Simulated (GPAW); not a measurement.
Planning a run of GPAW 26.7.0 on GaP (P6_3mc). The input:

```python
import json
import numpy as np
from gpaw.mpi import world
from gpaw import GPAW

calc = GPAW('gs.gpw').fixed_density(kpts={'size': (6, 6, 4), 'gamma': True},
    nbands=103,
    convergence={'bands': 89},
    txt='nscf.txt')
calc.write('full.gpw', mode='all')
res = {}
kpts = calc.get_ibz_k_points()
res['kpts'] = kpts
res['eigenvalues'] = [calc.get_eigenvalues(kpt=k) for k in range(len(kpts))]
res['n_electrons'] = calc.get_number_of_electrons()

if world.rank == 0:
    with open('result.json', 'w') as f:
        json.dump(res, f, default=lambda x: x.tolist())
```

```sh
mpirun -n 4 gpaw python run.py
```

The stored states that it reads are on a 6×6×4 mesh. The structure is hexagonal, space group P6_3mc (No. 186). The conventional cell has a = 3.842 Å, b = 3.842 Å, c = 6.333 Å, α = 90.00°, β = 90.00°, γ = 120.00°. Nearest to Ga lie 4 P at 2.36 to 2.37 Å. Nearest to P lie 4 Ga at 2.36 to 2.37 Å. Farther neighbours are not listed.

**Question.** How long will it take on 4 MPI ranks of Arm Neoverse V2, shared host, and how much memory?

It took 20 s; on shared hardware allow 9.8 s to 39 s. Peak host memory was 0.74 GiB.

[Paths, hosts, dates, memory and timing lines, banners, echoed tables and standing remarks are left out of the program output.]

[Logs are printed without paths, hosts, clocks, repeated set-up lines and the standing remarks that a program may print on its own settings, such as how far it seeks lower states.]

[Runs of the session that timed out or met a known fault of the program may be left out.]

[Hosts, paths, dates, database ids (printed as entryN), source tags and the programs' standing remarks are cut or masked in the printed files.]
